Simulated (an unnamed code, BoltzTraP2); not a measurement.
**RbGdS2: deformation potentials from strained cells**

Aim: how do the band edges of RbGdS2 move and split under small strains?

Calculated with the unnamed code; DFT PBEsol+U, scalar-relativistic, plane waves, PAW.

## 1. The structure

Symmetry: R-3m, No. 166, trigonal system. Conventional cell: a = 4.110 Å, b = 4.110 Å, c = 22.900 Å, α = 90.00°, β = 90.00°, γ = 120.00°. Nearest to Rb lie 6 S at 3.32 Å. Nearest to Gd lie 6 S at 2.81 Å. Nearest to S lie 3 Gd at 2.81 Å and 3 Rb at 3.32 Å. Farther neighbours and most contacts between anions are not listed.

## 2. The cell as tabulated

The cell keeps its given size, so that the results do not carry the functional's error in volume. The ions relax in it.

input.yaml reads:

```yaml
crystal:
  lattice:
    - [2.055, 1.186455, 7.633333]
    - [-2.055, 1.186455, 7.633333]
    - [0.0, -2.37291, 7.633333]
  atoms:
    - { symbol: Rb, position: [1.0, 0.0, 0.0] }
    - { symbol: Gd, position: [0.5, 0.5, 0.5], spin: 7.68 }
    - { symbol: S, position: [0.232, 0.232, 0.232] }
    - { symbol: S, position: [0.768, 0.768, 0.768] }
kpoints:
  mp_grid: { grid: [9, 9, 9] }
hamiltonian:
  xc: pbesol
  hubbard: { sites: [{ species: Gd, l: f, u_eff: 6.0 }] }
scf:
  occupations: { method: gaussian, width: 0.02 }
output:
  forces: true
  stress: true
  eigenvalues: true
  populations: true
magnetization:
  spin_polarized: true
relax:
  adjacent_minimum: "off"
  f_tol: 0.001
  max_steps: 60
```

Command:

```
dft run input.yaml --threads 2 --pin off --max-ram 5120MiB --backend cpu --events-out ev --progress --plain --runs-dir out
```

Numbers of over 12 decimals in the logs are rounded to 6 here.

Output:

```text
[...]
- { symbol: Gd, position: [0.500000, 0.500000, 0.500000] }
    - { symbol: S, position: [0.230982, 0.230982, 0.230982] }
    - { symbol: S, position: [0.769018, 0.769018, 0.769018] }
--- Löwdin populations: 4 sites ---
  site symbol       q [e]    m [muB]
     0     Rb      8.2488    -0.0017
     1     Gd     17.3794     7.0867
     2      S      6.6220    -0.0455
     3      S      6.6220    -0.0455
  spilling = 0.003279 (of n_electrons = 39.000000)
[key lines of the parts left out:]
SCF converged after 4 iterations
Magnetization: 7.0000 μB (23.0000 up, 16.0000 down)
Free energy (F): -14222.088819 eV
Fermi energy:    7.367929 eV
P = ⅓ Tr σ = -1.2751 GPa (-12.751 kbar)
```

Elapsed: 87 s, on 2 threads of Intel Xeon Platinum 8259CL at 2.50GHz (Skylake/Cascade Lake), shared host; peak memory 0.97 GiB; 2.7 min of CPU time.

The steps of the relaxation:

| step | energy less that of the first step (eV) | largest force component (eV/Å) |
| --- | --- | --- |
| 1 | 0.0000 | 0.1786 |
| 2 | -0.0006 | 0.1660 |
| 3 | -0.0042 | 0.0005 |
| 4 | -0.0042 | 0.0005 |

Forces are held to the 12 operations that the run works with; a distortion that breaks them can't arise in this run.

The atoms that moved most (Å):

| atom | dx | dy | dz | length |
| --- | --- | --- | --- | --- |
| S3 | 0.000 | 0.000 | -0.023 | 0.023 |
| S4 | 0.000 | 0.000 | 0.023 | 0.023 |

Final coordinates:

```cif
data_structure
_symmetry_space_group_name_H-M 'P 1'
_symmetry_Int_Tables_number 1
_cell_length_a 7.9937
_cell_length_b 7.9937
_cell_length_c 7.9937
_cell_angle_alpha 29.794
_cell_angle_beta 29.794
_cell_angle_gamma 29.794
_cell_volume 111.67
loop_
_atom_site_label
_atom_site_type_symbol
_atom_site_fract_x
_atom_site_fract_y
_atom_site_fract_z
_atom_site_occupancy
Rb1 Rb 0.00000 0.00000 0.00000 1
Gd2 Gd 0.50000 0.50000 0.50000 1
S3 S 0.23098 0.23098 0.23098 1
S4 S 0.76902 0.76902 0.76902 1
```

Numbers from this step:

* free energy: -14222.0888 eV
* magnetization: 7.000 μB
* absolute magnetization: 7.184 μB
* site moments: -0.001574, 6.983, -0.03783, -0.03783 μB
* pressure: -1.275 GPa
* energy per atom: -3555.5222 eV
* volume per atom: 27.92 Å³
* gap by spin: 1.968, 2.523 eV
* VBM k: 0, 0, 0
* CBM k: 0.1111, -0.4444, -0.4444
* gap on the ground-state mesh: 1.968 eV
* direct gap on the ground-state mesh: 2.578 eV

The relaxation ends 1.0 meV an atom lower, with a largest force component of 5.3e-4 eV/Å.

## 3. Curvature at the band edges

The curvature is taken from levels at small steps around each extremum, in 13 directions and at two step lengths.

input.yaml reads:

```yaml
crystal:
  lattice:
    - [2.0550001704, 1.1864549016, 7.633333]
    - [-2.0550001704, 1.1864549016, 7.633333]
    - [0.0, -2.3729098032, 7.633333]
  atoms:
    - { symbol: Rb, position: [1.0, 0.0, 0.0] }
    - { symbol: Gd, position: [0.5, 0.5, 0.5], spin: 7.68 }
    - { symbol: S, position: [0.230982045, 0.230982045, 0.230982045] }
    - { symbol: S, position: [0.769017955, 0.769017955, 0.769017955] }
kpoints:
  mp_grid: { grid: [9, 9, 9] }
hamiltonian:
  xc: pbesol
  hubbard: { sites: [{ species: Gd, l: f, u_eff: 6.0 }] }
scf:
  occupations: { method: gaussian, width: 0.01 }
  n_extra_bands: 10
output:
  eigenvalues: true
  populations: true
  eigenstates:
    kpoints:
      - [0.0, -0.5, -0.5]
      - [0.002616507, -0.502616507, -0.5]
      - [0.001510641, -0.498489359, -0.503021283]
      - [0.009719061, -0.490280939, -0.490280939]
      - [0.002918335, -0.500781965, -0.502136369]
      - [0.000781965, -0.502918335, -0.497863631]
      - [0.008722564, -0.494977736, -0.493127586]
      - [-0.005022264, -0.508722564, -0.506872414]
      [... 98 more points cut here ...]
magnetization:
  spin_polarized: true
checkpoint:
  read: start.run
  write: ck
  compress: false
  write_wavefunctions: false
  write_every: 100000
```

Output:

```text
[...]
k-point 84 ↓: bands = [... 16 lower, 9.7296, 10.3198, 10.3874, 10.6223, 10.7174, 10.7290, 10.7503, 10.8436, ... 6 higher]
Occupation matrices written to <dir>
--- Löwdin populations: 4 sites ---
  site symbol       q [e]    m [muB]
     0     Rb      8.2488    -0.0017
     1     Gd     17.3794     7.0867
     2      S      6.6220    -0.0455
     3      S      6.6220    -0.0455
  spilling = 0.003279 (of n_electrons = 39.000000)
[key lines of the parts left out:]
SCF converged after 2 iterations
Magnetization: 7.0000 μB (23.0000 up, 16.0000 down)
Free energy (F): -14222.088852 eV
Fermi energy:    7.368018 eV
```

Wall time 26 s (2 threads); peak memory 0.87 GiB; 50 s of CPU time.

Numbers from this step:

- free energy: -14222.0889 eV
- gap: 1.939 eV
- least direct gap at the extrema: 2.567 eV

Principal masses from central differences at 0.008 and 0.03 1/Å; none where several bands meet, where no mass tensor could be fitted or where the gap at the point is too small for a parabola. Band extrema:

| band | point | k1 | k2 | k3 | valleys in the zone | degeneracy | E - E_VBM (eV) | direct gap there (eV) | m1 (m_e) | m2 (m_e) | m3 (m_e) | DOS mass of one valley (m_e) | conductivity mass (m_e) | non-parabolicity (1/eV) |
| --- | --- | --- | --- | --- | --- | --- | --- | --- | --- | --- | --- | --- | --- | --- |
| conduction | F | 0 | -0.5 | -0.5 | 3 | 1 | 1.939 | 2.567 | 0.312 | 0.535 | 1.75 | 0.663 | 0.531 | - |
| valence | Γ | 0 | 0 | 0 | 1 | 2 | 0 | 3.057 | - | - | - | - | - | - |

The refined gap is 1.939 eV, 29 meV under the value on the ground-state mesh, which misses an extremum. Spin–orbit coupling is left out, and with these heavy atoms it can move the edges and change the masses.

## 4. Strained cell: uniform, +0.5 %

Uniform scaling of the cell gives the volume potentials and the stiffness against it.

The cell differs from the one that the last finished run ended in (a 7.994 → 8.034 Å, b 7.994 → 8.034 Å, c 7.994 → 8.034 Å).

input.yaml reads:

```yaml
crystal:
  lattice:
    - [2.0652751713, 1.1923871761, 7.671499665]
    - [-2.0652751713, 1.1923871761, 7.671499665]
    - [0.0, -2.3847743522, 7.671499665]
  atoms:
    - { symbol: Rb, position: [1.0, 0.0, 0.0] }
    - { symbol: Gd, position: [0.5, 0.5, 0.5], spin: 7.68 }
    - { symbol: S, position: [0.230982045, 0.230982045, 0.230982045] }
    - { symbol: S, position: [0.769017955, 0.769017955, 0.769017955] }
kpoints:
  mp_grid: { grid: [6, 6, 6] }
hamiltonian:
  xc: pbesol
  hubbard: { sites: [{ species: Gd, l: f, u_eff: 6.0 }] }
scf:
  occupations: { method: gaussian, width: 0.01 }
  n_extra_bands: 8
output:
  forces: true
  stress: true
  eigenvalues: true
  populations: true
  eigenstates:
    kpoints: [[0.0, 0.5, 0.5], [0.5, 0.0, 0.5], [0.5, 0.5, 0.0], [0.0, 0.0, 0.0]]
  write_potential: true
  volumetric_format: npy
magnetization:
  spin_polarized: true
relax:
  adjacent_minimum: "off"
  f_tol: 0.002
  max_steps: 30
```

Output:

```text
[...]
- { symbol: Gd, position: [0.500000, 0.500000, 0.500000] }
    - { symbol: S, position: [0.230542, 0.230542, 0.230542] }
    - { symbol: S, position: [0.769458, 0.769458, 0.769458] }
--- Löwdin populations: 4 sites ---
  site symbol       q [e]    m [muB]
     0     Rb      8.2495    -0.0017
     1     Gd     17.3653     7.0863
     2      S      6.6286    -0.0453
     3      S      6.6286    -0.0453
  spilling = 0.003283 (of n_electrons = 39.000000)
[key lines of the parts left out:]
SCF converged after 4 iterations
Magnetization: 7.0000 μB (23.0000 up, 16.0000 down)
Free energy (F): -14222.071227 eV
Fermi energy:    7.214279 eV
P = ⅓ Tr σ = -1.8344 GPa (-18.344 kbar)
```

Wall time 31 s (2 threads); peak memory 0.67 GiB; 60 s of CPU time.

Step by step:

| step | energy less that of the first step (eV) | largest force component (eV/Å) |
| --- | --- | --- |
| 1 | 0.0000 | 0.0753 |
| 2 | -0.0002 | 0.0665 |
| 3 | -0.0008 | 0.0001 |
| 4 | -0.0008 | 0.0001 |

Forces are held to the 12 operations that the run works with; a distortion that breaks them can't arise in this run.

The atoms that moved most (Å):

| atom | dx | dy | dz | length |
| --- | --- | --- | --- | --- |
| S4 | 0.000 | 0.000 | 0.010 | 0.010 |
| S3 | 0.000 | 0.000 | -0.010 | 0.010 |

Final coordinates:

```xyz
4
Lattice="2.0653 1.1924 7.6715 -2.0653 1.1924 7.6715 0.0000 -2.3848 7.6715" Properties=species:S:1:pos:R:3 pbc="T T T"
Rb    2.0653    1.1924    7.6715
Gd    0.0000    0.0000   11.5072
S     0.0000    0.0000    5.3058
S     0.0000    0.0000   17.7087
```

From the run's Fermi level; bands 1 to 39 are filled; both spin channels merged, filled and empty levels each in order. Levels at the listed points:

| k1 | k2 | k3 | band 37 (eV) | band 38 (eV) | band 39 (eV) | band 40 (eV) | band 41 (eV) | band 42 (eV) |
| --- | --- | --- | --- | --- | --- | --- | --- | --- |
| 0 | 0.5 | 0.5 | -1.672 | -1.64 | -1.604 | 0.9866 | 1.357 | 3.184 |
| 0.5 | 0 | 0.5 | -1.672 | -1.64 | -1.604 | 0.9866 | 1.357 | 3.184 |
| 0.5 | 0.5 | 0 | -1.672 | -1.64 | -1.604 | 0.9866 | 1.357 | 3.184 |
| 0 | 0 | 0 | -1.166 | -0.9865 | -0.9865 | 2.068 | 2.068 | 2.13 |

The pressure is -1.83 GPa.

## 5. Strained cell: uniform, -0.5 %

The opposite sign, so that central differences cancel the even orders.

The cell differs from the one that the last finished run ended in (a 8.034 → 7.954 Å, b 8.034 → 7.954 Å, c 8.034 → 7.954 Å).

input.yaml, as its differences from that of step 4:

```diff
@@ -2,5 +2,5 @@
   lattice:
-    - [2.0652751713, 1.1923871761, 7.671499665]
-    - [-2.0652751713, 1.1923871761, 7.671499665]
-    - [0.0, -2.3847743522, 7.671499665]
+    - [2.0447251696, 1.1805226271, 7.595166335]
+    - [-2.0447251696, 1.1805226271, 7.595166335]
+    - [0.0, -2.3610452542, 7.595166335]
   atoms:
```

Output:

```text
[...]
Crystal: 4 atoms, lattice volume = 110.001 Å³
Basis set: ecut = 420 eV, 2161 PW (Γ), FFT grids on a1−a2, a2, −a2+a3, exchange–correlation on 60×108×60 points (8 copies of the dense FFT grid, shifted against one another)
Bands: 28, of which v1, the nominal top of the filled ones, is band 20 counted from 1 (19 counted from 0)
[...]
- { symbol: Gd, position: [0.500000, 0.500000, 0.500000] }
    - { symbol: S, position: [0.231408, 0.231408, 0.231408] }
    - { symbol: S, position: [0.768592, 0.768592, 0.768592] }
--- Löwdin populations: 4 sites ---
  site symbol       q [e]    m [muB]
     0     Rb      8.2480    -0.0017
     1     Gd     17.3922     7.0858
     2      S      6.6160    -0.0450
     3      S      6.6160    -0.0450
  spilling = 0.003280 (of n_electrons = 39.000000)
[key lines of the parts left out:]
SCF converged after 4 iterations
Magnetization: 7.0000 μB (23.0000 up, 16.0000 down)
Free energy (F): -14222.097595 eV
Fermi energy:    7.496891 eV
P = ⅓ Tr σ = -0.6548 GPa (-6.548 kbar)
```

It took 31 s on 2 threads; peak memory 0.67 GiB.

The steps of the relaxation:

| step | energy less that of the first step (eV) | largest force component (eV/Å) |
| --- | --- | --- |
| 1 | 0.0000 | 0.0766 |
| 2 | 0.0000 | 0.0747 |
| 3 | -0.0007 | 0.0001 |
| 4 | -0.0007 | 0.0001 |

The run keeps the 12 symmetry operations that it works with, so distortions that break them were not tested.

Final coordinates:

```cif
data_structure
_symmetry_space_group_name_H-M 'P 1'
_symmetry_Int_Tables_number 1
_cell_length_a 7.9537
_cell_length_b 7.9537
_cell_length_c 7.9537
_cell_angle_alpha 29.794
_cell_angle_beta 29.794
_cell_angle_gamma 29.794
_cell_volume 110.00
loop_
_atom_site_label
_atom_site_type_symbol
_atom_site_fract_x
_atom_site_fract_y
_atom_site_fract_z
_atom_site_occupancy
Rb1 Rb 0.00000 0.00000 0.00000 1
Gd2 Gd 0.50000 0.50000 0.50000 1
S3 S 0.23141 0.23141 0.23141 1
S4 S 0.76859 0.76859 0.76859 1
```

From the run's Fermi level; bands 1 to 39 are filled; both spin channels merged, filled and empty levels each in order. Levels at the listed points:

| k1 | k2 | k3 | band 37 (eV) | band 38 (eV) | band 39 (eV) | band 40 (eV) | band 41 (eV) | band 42 (eV) |
| --- | --- | --- | --- | --- | --- | --- | --- | --- |
| 0 | 0.5 | 0.5 | -1.639 | -1.599 | -1.589 | 0.9513 | 1.317 | 3.27 |
| 0.5 | 0 | 0.5 | -1.639 | -1.599 | -1.589 | 0.9513 | 1.317 | 3.27 |
| 0.5 | 0.5 | 0 | -1.639 | -1.599 | -1.589 | 0.9513 | 1.317 | 3.27 |
| 0 | 0 | 0 | -1.142 | -0.9512 | -0.9512 | 2.107 | 2.107 | 2.225 |

The pressure is -0.65 GPa.

First to last step the energy falls by 0.001 eV; the largest move, 0.010 Å, is that of S3 and 1 other atom alike.

## 6. Strained cell: along x, +0.5 %

A stretch along x gives the potentials and stresses for that axis.

The cell differs from the one that the last finished run ended in (a 7.954 → 7.996 Å, b 7.954 → 7.996 Å, c 7.954 → 7.994 Å).

input.yaml, as its differences from that of step 5:

```diff
@@ -2,5 +2,5 @@
   lattice:
-    - [2.0447251696, 1.1805226271, 7.595166335]
-    - [-2.0447251696, 1.1805226271, 7.595166335]
-    - [0.0, -2.3610452542, 7.595166335]
+    - [2.0652751713, 1.1864549016, 7.633333]
+    - [-2.0652751713, 1.1864549016, 7.633333]
+    - [0.0, -2.3729098032, 7.633333]
   atoms:
```

Output:

```text
[...]
Crystal: 4 atoms, lattice volume = 112.226 Å³
Basis set: ecut = 420 eV, 2197 PW (Γ), FFT grids on a1−a2, a2, −a2+a3, exchange–correlation on 60×108×60 points (8 copies of the dense FFT grid, shifted against one another)
Bands: 28, of which v1, the nominal top of the filled ones, is band 20 counted from 1 (19 counted from 0)
[...]
- { symbol: Gd, position: [0.5, 0.5, 0.5] }
    - { symbol: S, position: [0.230620, 0.230620, 0.231269] }
    - { symbol: S, position: [0.769380, 0.769380, 0.768731] }
--- Löwdin populations: 4 sites ---
  site symbol       q [e]    m [muB]
     0     Rb      8.2493    -0.0017
     1     Gd     17.3732     7.0860
     2      S      6.6248    -0.0452
     3      S      6.6248    -0.0452
  spilling = 0.003281 (of n_electrons = 39.000000)
[key lines of the parts left out:]
SCF converged after 3 iterations
Magnetization: 7.0000 μB (23.0000 up, 16.0000 down)
Free energy (F): -14222.082267 eV
Fermi energy:    7.308872 eV
P = ⅓ Tr σ = -1.4663 GPa (-14.663 kbar)
```

Wall time 63 s (2 threads); peak memory 0.86 GiB; 2 min of CPU time.

No atom moved by 0.005 Å in the relaxation.

From the run's Fermi level; bands 1 to 39 are filled; both spin channels merged, filled and empty levels each in order. Levels at the listed points:

| k1 | k2 | k3 | band 37 (eV) | band 38 (eV) | band 39 (eV) | band 40 (eV) | band 41 (eV) | band 42 (eV) |
| --- | --- | --- | --- | --- | --- | --- | --- | --- |
| 0 | 0.5 | 0.5 | -1.663 | -1.627 | -1.601 | 0.9739 | 1.343 | 3.207 |
| 0.5 | 0 | 0.5 | -1.663 | -1.627 | -1.601 | 0.9739 | 1.343 | 3.207 |
| 0.5 | 0.5 | 0 | -1.663 | -1.65 | -1.594 | 0.9729 | 1.341 | 3.207 |
| 0 | 0 | 0 | -1.156 | -0.9911 | -0.9729 | 2.056 | 2.087 | 2.183 |

## 7. Strained cell: along x, -0.5 %

The same strain reversed: the difference of the two runs gives the linear term.

The cell differs from the one that the last finished run ended in (γ 29.9 → 29.7°; other edges change by under 0.2 %).

input.yaml, as its differences from that of step 6:

```diff
@@ -2,4 +2,4 @@
   lattice:
-    - [2.0652751713, 1.1864549016, 7.633333]
-    - [-2.0652751713, 1.1864549016, 7.633333]
+    - [2.0447251696, 1.1864549016, 7.633333]
+    - [-2.0447251696, 1.1864549016, 7.633333]
     - [0.0, -2.3729098032, 7.633333]
```

Output:

```text
[...]
Crystal: 4 atoms, lattice volume = 111.110 Å³
Basis set: ecut = 420 eV, 2181 PW (Γ), FFT grids on a1−a2, a2, −a2+a3, exchange–correlation on 60×108×60 points (8 copies of the dense FFT grid, shifted against one another)
Bands: 28, of which v1, the nominal top of the filled ones, is band 20 counted from 1 (19 counted from 0)
[...]
- { symbol: Gd, position: [0.5, 0.5, 0.5] }
    - { symbol: S, position: [0.231342, 0.231342, 0.230668] }
    - { symbol: S, position: [0.768658, 0.768658, 0.769332] }
--- Löwdin populations: 4 sites ---
  site symbol       q [e]    m [muB]
     0     Rb      8.2483    -0.0017
     1     Gd     17.3840     7.0861
     2      S      6.6199    -0.0451
     3      S      6.6199    -0.0451
  spilling = 0.003279 (of n_electrons = 39.000000)
[key lines of the parts left out:]
SCF converged after 3 iterations
Magnetization: 7.0000 μB (23.0000 up, 16.0000 down)
Free energy (F): -14222.091435 eV
Fermi energy:    7.408604 eV
P = ⅓ Tr σ = -1.0616 GPa (-10.616 kbar)
```

Wall time 59 s (2 threads); peak memory 0.86 GiB.

Hardly anything moved in the relaxation; the energy changed by under 0.2 meV an atom.

From the run's Fermi level; bands 1 to 39 are filled; both spin channels merged, filled and empty levels each in order. Levels at the listed points:

| k1 | k2 | k3 | band 37 (eV) | band 38 (eV) | band 39 (eV) | band 40 (eV) | band 41 (eV) | band 42 (eV) |
| --- | --- | --- | --- | --- | --- | --- | --- | --- |
| 0 | 0.5 | 0.5 | -1.658 | -1.621 | -1.602 | 0.9558 | 1.323 | 3.239 |
| 0.5 | 0 | 0.5 | -1.658 | -1.621 | -1.602 | 0.9558 | 1.323 | 3.239 |
| 0.5 | 0.5 | 0 | -1.639 | -1.609 | -1.598 | 0.9564 | 1.324 | 3.239 |
| 0 | 0 | 0 | -1.144 | -0.9745 | -0.9558 | 2.075 | 2.11 | 2.178 |

[end of part 1 of 2]

[Launcher and loader lines and one remark on files are left out of these logs.]

[Logs are printed without paths, hosts, clocks, repeated set-up lines and the standing remarks that a program may print on its own settings, such as how far it seeks lower states.]

[Hosts, paths, dates, database ids (printed as entryN), source tags and the programs' standing remarks are cut or masked in the printed files.]
